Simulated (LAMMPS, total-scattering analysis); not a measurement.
# A molecular-dynamics model of 47SiO2-28Al2O3-15MgO-10CoO (mol %) and its diffraction

The run below follows 47SiO2-28Al2O3-15MgO-10CoO (mol %) down in temperature and asks what total scattering would show at each stop.

Method: classical molecular dynamics (LAMMPS) with the Morse and Coulomb pair potential with partial charges (Pedone, Malavasi, Menziani, Cormack and Segre, J. Phys. Chem. B 110, 11780 (2006)). Composition: Si 14.1, Al 17.0, Mg 4.4, Co 3.1, O 61.3 atom %; 799 atoms.

## The run

The step of 2 fs has to resolve the fastest vibration, that of the lightest atoms and stiffest bonds. The random start is relaxed with capped moves and melted at fixed volume, so that it is forgotten as far as a few ps allow. The hottest part of the cooling also runs at fixed volume, because an open network can foam at zero pressure; below that the barostat finds the density. Long-range Coulomb forces go by PPPM, as in the potential's fit.

in.lmp:

```
# melt and quench of 47SiO2-28Al2O3-15MgO-10CoO (mol %)
units metal
atom_style charge
boundary p p p
region box block 0 22.1150 0 22.1150 0 22.1150
create_box 5 box
mass 1 28.0850   # Si
mass 2 26.9815   # Al
mass 3 24.3050   # Mg
mass 4 58.9332   # Co
mass 5 15.9990   # O
create_atoms 1 random 113 3931 NULL overlap 1.5 maxtry 2000
create_atoms 2 random 136 3938 NULL overlap 1.5 maxtry 2000
create_atoms 3 random 35 3945 NULL overlap 1.5 maxtry 2000
create_atoms 4 random 25 3952 NULL overlap 1.5 maxtry 2000
create_atoms 5 random 490 3959 NULL overlap 1.5 maxtry 2000
pair_style hybrid/overlay pedone 5.5 coul/long 8.0
pair_coeff * * coul/long
pair_coeff 1 5 pedone 0.340554 2.006700 2.100000 1   # Si-O
pair_coeff 2 5 pedone 0.361581 1.900442 2.164818 0.9   # Al-O
pair_coeff 3 5 pedone 0.038908 2.281000 2.586153 5   # Mg-O
pair_coeff 4 5 pedone 0.012958 2.361272 2.756282 3   # Co-O
pair_coeff 5 5 pedone 0.042395 1.379316 3.618701 22   # O-O
set type 1 charge 2.4
set type 2 charge 1.8
set type 3 charge 1.2
set type 4 charge 1.2
set type 5 charge -1.2
kspace_style pppm 1.0e-4
neigh_modify delay 0 every 1 check yes
thermo_style custom step time temp pe press density
thermo_modify norm yes
timestep 0.002
thermo 100
minimize 1e-4 1e-4 200 2000
reset_timestep 0
velocity all create 3500 3932 mom yes dist gaussian
fix lim all nve/limit 0.05
fix lan all langevin 3500 3500 0.2 3933 zero yes
thermo 500
run 1000 post no
unfix lim
unfix lan
thermo 1333
fix md all nvt temp 3500 3500 0.2
run 4000 post no
unfix md
thermo 3250
fix md all nvt temp 3500 2200 0.2
run 6500 post no
unfix md
thermo 200
fix md all npt temp 2200 2000 0.2 iso 0 0 2
run 1000 post no
unfix md
thermo 1250
fix md all npt temp 2000 2000 0.2 iso 0 0 2
run 2500 post no
unfix md
print "== production at 2000 K"
dump d all custom 200 s0.traj id type xu yu zu
dump_modify d sort id format float %.3f
thermo 100
fix md all npt temp 2000 2000 0.2 iso 0 0 2
run 4000 post no
unfix md
undump d
[... 1 more blocks of the same form, at 1500 K ...]
thermo 1200
fix md all npt temp 1500 300 0.2 iso 0 0 2
run 6000 post no
unfix md
thermo 1250
fix md all npt temp 300 300 0.2 iso 0 0 2
run 2500 post no
unfix md
print "== production at 300 K"
dump d all custom 200 s2.traj id type xu yu zu
dump_modify d sort id format float %.3f
thermo 100
fix md all npt temp 300 300 0.2 iso 0 0 2
run 4000 post no
unfix md
undump d
```

```console
$ lmp -in in.lmp -log none -nocite
```

```text
[a thinned log: between the lines shown up to 5 are left out unmarked, longer gaps are marked]
LAMMPS (22 Jul 2025 - Update 4)
Created orthogonal box = (0 0 0) to (22.115 22.115 22.115)
Created 113 atoms
Created 136 atoms
Created 35 atoms
Created 25 atoms
Created 490 atoms
PPPM initialization ...
  G vector (1/distance) = 0.38111703
  grid = 24 24 24
  estimated relative force accuracy = 5.8808499e-05
   Step          Time           Temp          PotEng         Press         Density
         0   0              0              0.98607562     681484.07      2.6109937
       100   0.2            0             -14.279826     -31383.403      2.6109937
  Energy initial, next-to-last, final =
[... 8 lines left out ...]
   Step          Time           Temp          PotEng         Press         Density
[... 8 lines left out ...]
      6500   13             3205.4715     -13.900073     -581.80168      2.6109937
[... 8 lines left out ...]
     12200   24.4           2077.9541     -14.1711       -6395.1672      2.816506
[... 8 lines left out ...]
== production at 2000 K (one thermo line in eight is kept)
[... 8 lines left out ...]
   Step          Time           Temp          PotEng         Press         Density
[... 8 lines left out ...]
     21500   43             1525.6941     -14.29363       1792.275       2.9371551
== production at 1500 K (one thermo line in eight is kept)
     25600   51.2           1495.0532     -14.312814     -7281.3556      2.9414181
[... 8 lines left out ...]
     31200   62.4           885.4536      -14.399178     -2553.5954      2.9621766
[... 8 lines left out ...]
     36500   73             316.65112     -14.48466       1188.7156      3.0398732
Loop time of 10.8555 s on 1 MPI rank(s) for 2500 steps with 799 atoms
== production at 300 K (one thermo line in eight is kept)
   Step          Time           Temp          PotEng         Press         Density
     36500   73             316.65112     -14.48466       1188.4966      3.0398732
     37300   74.6           279.88783     -14.48287      -2512.6983      3.0299851
     38100   76.2           302.99915     -14.484277      929.49634      3.0365269
     38900   77.8           296.79341     -14.483307      802.98829      3.032918
     39700   79.4           315.0016      -14.48417       3222.9692      3.0413506
     40500   81             299.16502     -14.483679      1538.4091      3.0415533
Loop time of 17.4492 s on 1 MPI rank(s) for 4000 steps with 799 atoms
```

Time and hardware: 2.8 min on 1 thread of Arm Neoverse V2 (shared host), peak memory 0.1 GiB.

## Analysis

S(Q) is the Faber–Ziman total, Σ ci cj fi fj (Sij − 1)/⟨f⟩² + 1. Below 4 Å⁻¹ the partials are summed on the cell's own reciprocal vectors (from 0.29 Å⁻¹) and folded with a Gaussian of σ = 0.07 Å⁻¹; above it they are transforms of g(r) out to 10.6 Å, tapered over the last 40 %. X-rays take neutral-atom form factors, neutrons coherent lengths (Si 4.15071, Al 3.449, Mg 5.375, Co 2.49, O 5.8037 fm). G(r) = 4πrρ₀[g(r) − 1] carries the resolution of a Lorch-windowed transform up to 18 Å⁻¹. The patterns are simulated, not measured. The potential has fixed partial charges and no three-body term, so angles and changes of cation coordination with composition are its weak points, and some glasses come out too dense. Each stop is averaged over 20 or 21 frames.

| T (K) | state | density (g/cm³) | first clear X-ray maximum (Å⁻¹) | its height (X-ray) | first clear neutron maximum (Å⁻¹) | its height (neutron) | Si–O (Å) | O around Si | Al–O (Å) | O on one former (%) | held | D over the elements, rough (10⁻⁹ m²/s) |
| --- | --- | --- | --- | --- | --- | --- | --- | --- | --- | --- | --- | --- |
| 2000 | viscous | 2.891 | 2.07 | 1.20 | 2.02 | 0.81 | 1.58 | 3.96 | 1.73 | 10.1 | pressure | 0.34 to 1.3 |
| 1500 | rigid | 2.938 | 2.06 | 1.24 | 2.02 | 0.84 | 1.59 | 3.99 | 1.73 | 9.4 | pressure | - |
| 300 | rigid | 3.035 | 2.08 | 1.29 | 2.04 | 0.86 | 1.60 | 4.01 | 1.74 | 8.8 | pressure | - |

X-ray S(Q):

```tsv
Q (Å⁻¹)	2000 K	1500 K	300 K
0.8	0.02	0.02	0.05
1.1	0.09	0.08	0.09
1.4	0.31	0.28	0.21
1.7	0.74	0.66	0.67
2.0	1.15	1.21	1.22
2.3	0.99	1.03	1.07
2.6	0.69	0.72	0.66
2.9	0.68	0.64	0.63
3.2	0.71	0.69	0.60
3.5	0.82	0.82	0.80
3.8	0.96	0.94	0.93
4.1	1.12	1.13	1.11
4.4	1.31	1.33	1.41
4.7	1.37	1.41	1.51
5.0	1.19	1.21	1.25
5.3	0.97	0.96	0.93
5.6	0.87	0.85	0.79
5.9	0.88	0.87	0.82
6.2	0.92	0.91	0.91
6.5	0.93	0.94	0.97
6.8	0.93	0.93	0.94
7.1	0.94	0.93	0.91
7.4	0.98	0.96	0.96
7.7	1.03	1.04	1.02
8.0	1.07	1.09	1.08
8.3	1.08	1.08	1.11
8.6	1.06	1.07	1.10
8.9	1.03	1.04	1.05
```

At 300 K the maxima of S(Q), Q in Å⁻¹ (height), are X-ray: 2.08 (1.29), 4.63 (1.52), 8.37 (1.11), 12.37 (1.07); neutron: 2.04 (0.86), 2.78 (1.33), 4.92 (1.41), 7.76 (1.14). Its shells:

```csv
pair,first peak (Å),g there,first minimum (Å),g there,neighbours,X-ray weight (f = Z),neutron weight
Si–O,1.60,16.4,2.04,0.02,"4.0 O per Si, 0.9 Si per O",0.18,0.16
Al–O,1.74,9.5,2.40,0.14,"4.3 O per Al, 1.2 Al per O",0.20,0.16
Mg–O,2.01,5.0,2.74,0.39,"5.0 O per Mg, 0.4 Mg per O",0.05,0.07
Co–O,2.01,4.9,2.76,0.34,"4.9 O per Co, 0.2 Co per O",0.08,0.02
O–O,2.64,3.5,3.78,0.57,11.4,0.22,0.50
Co–Co,2.91,2.7,3.38,2.04,no clear end of the shell,0.01,0.00
Al–Mg,2.96,2.9,4.26,0.59,"1.3 Mg per Al, 5.0 Al per Mg",0.02,0.01
Si–Si,3.12,3.9,3.46,0.07,1.5,0.04,0.01
Al–Al,3.15,3.2,3.74,0.46,3.6,0.04,0.01
Mg–Co,3.15,2.3,3.98,0.37,"0.7 Co per Mg, 0.9 Mg per Co",0.01,0.00
```

Bonded neighbours (only these pairs count: cutoffs Si–O 2.04 Å, Al–O 2.4 Å, Mg–O 2.74 Å, Co–O 2.76 Å): Si: 4 99 %, 5 0.9 %; Al: 4 76 %, 5 20 %, 6 4.0 %; Mg: 3 0.7 %, 4 24 %, 5 54 %, 6 20 %, 7 1.4 %; Co: 3 1.0 %, 4 31 %, 5 52 %, 6 14 %, 7 2.0 %; O: 2 35 %, 3 58 %, 4 6.8 %. For Mg–O and Co–O g doesn't fall to zero at the cutoff, so those shares hang on where it is put. Bridging oxygens per network former of four or fewer bonds: Si: Q2 3.1 %, Q3 21 %, Q4 76 %; Al: Q3 11 %, Q4 89 %. Oxygen by network formers bound (Si, B, P, Ge and Al count): one 8.8 %, two 71 %, three or more 20 %. O–Si–O peak at 110°, O–Al–O peak at 106° and Si–O–Si peak at 140°. These counts come from 4 frames.

**Reading.** From 2000 to 300 K the sample goes from a slowly flowing liquid to rigid on the time of the run, and the density goes from 2.891 to 3.035 g/cm³. The first Si–O shell holds 4.0 O at 1.60 Å, and g falls to nearly zero behind it. The first Al–O shell holds 4.3 O at 1.74 Å. Anions around each cation, with the position of the first peak: Co 4.9 (Co–O 2.01 Å, to 2.76 Å), Mg 5.0 (Mg–O 2.01 Å, to 2.74 Å), Al 4.3 (Al–O 1.74 Å, to 2.40 Å) and Si 4.0 (Si–O 1.60 Å, to 2.04 Å). The weights that differ most between the probes (X-ray, neutron): O–O 0.22 and 0.50, Co–O 0.08 and 0.02 and Si–Al 0.08 and 0.03. At 2.78 Å⁻¹ neutrons show a peak (1.33) where X-rays give 0.65: term by term, w(S − 1) with f = Z as a rough X-ray weight: O–O +1.39 against +0.61, Al–O -0.54 against -0.66 and Si–Al +0.05 against +0.15 (neutron against X-ray). The quench is many orders of magnitude faster than melt spinning, so the glass is little relaxed.

[Logs are printed without paths, hosts, clocks, repeated set-up lines and the standing remarks that a program may print on its own settings, such as how far it seeks lower states.]
